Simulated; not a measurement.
# Sc3InN (Pm-3m): heat capacity C_V against temperature, fitted and tested on a withheld row

System: Sc3InN (Pm-3m), 3 Sc, 1 In and 1 N in the cell. Cell as run: a = 4.416, b = 4.416, c = 4.416 Å, angles 90.0, 90.0, 90.0°, 5 atoms. From the study “Sc3InN (Pm-3m): phonons and vibrational spectra”.

Method: DFT PBEsol, scalar-relativistic, plane waves, PAW; PAW set soft_1. Settings shared by all rows: cutoff 420 eV, 8×8×8 k-mesh, 4×4×4 q-mesh, Methfessel-Paxton occupations, smearing width 0.2 eV, PAW set soft 1. The phonon runs are without spin polarisation, although the cell has an odd electron count. These are harmonic frequencies at zero temperature: anharmonic shifts, linewidths and thermal expansion are left out.

Harmonic thermodynamic functions per atom, from the density of states. Interpolated from a 4×4×4 q mesh.

Results; the value marked ? is withheld:

| temperature (K) | heat capacity C_V (J/mol-atom/K) |
| --- | --- |
| 0 | 0.00 |
| 50 | 3.84 |
| 100 | 11.30 |
| 200 | 18.86 |
| 300 | 21.74 |
| 400 | ? |
| 500 | 23.67 |
| 600 | 24.04 |
| 700 | 24.27 |
| 800 | 24.42 |
| 900 | 24.53 |
| 1000 | 24.61 |

Choose a law, fit it, and give the withheld heat capacity C_V (temperature = 400 K).

**Law.** At high temperature the harmonic heat capacity approaches 3R as C_V = 3R (1 − Θ²/20T² + b/T⁴), a parabola in 1/T², with Θ the second-moment Debye temperature. Only rows above 0.85 × 3R are used. In symbols, C_V = c0 + c1 w + c2 w², w = 10⁴/T², with heat capacity C_V in J/mol-atom/K.

**Fit.** Least squares on 7 rows gives c0 = 24.9349, c1 = -33.3313 and c2 = 41.2066.

| temperature (K) | w | computed | fit | computed − fit |
| --- | --- | --- | --- | --- |
| 300 | 0.11111 | 21.74 | 21.740 | 0.000 |
| 500 | 0.04 | 23.67 | 23.668 | 0.002 |
| 600 | 0.027778 | 24.04 | 24.041 | -0.001 |
| 700 | 0.020408 | 24.27 | 24.272 | -0.002 |
| 800 | 0.015625 | 24.42 | 24.424 | -0.004 |
| 900 | 0.012346 | 24.53 | 24.530 | 0.000 |
| 1000 | 0.01 | 24.61 | 24.606 | 0.004 |

The intercept, 24.93, stands against 3R = 24.94 J/(mol K). From the linear term, Θ = √(−20 × 10⁴ c1 / c0) = 517 K.

**Prediction.** At temperature = 400 K, w = 0.0625, so the law predicts 23.013 J/mol-atom/K. The computed value is 23.02 J/mol-atom/K, within one unit of its last digit of the prediction. The row lies between fitted rows, so this is an interpolation. The miss is of the size of the rounding of the printed values.

Measured cost: 17 min on 4 threads of Arm Neoverse V2, shared host (DFPT phonons, PBEsol, Sc3InN, 5 atoms, k-mesh 8×8×8, cutoff 420 eV, q-mesh 4×4×4).

[Hosts, paths, dates, database ids (printed as entryN), source tags and the programs' standing remarks are cut or masked in the printed files.]
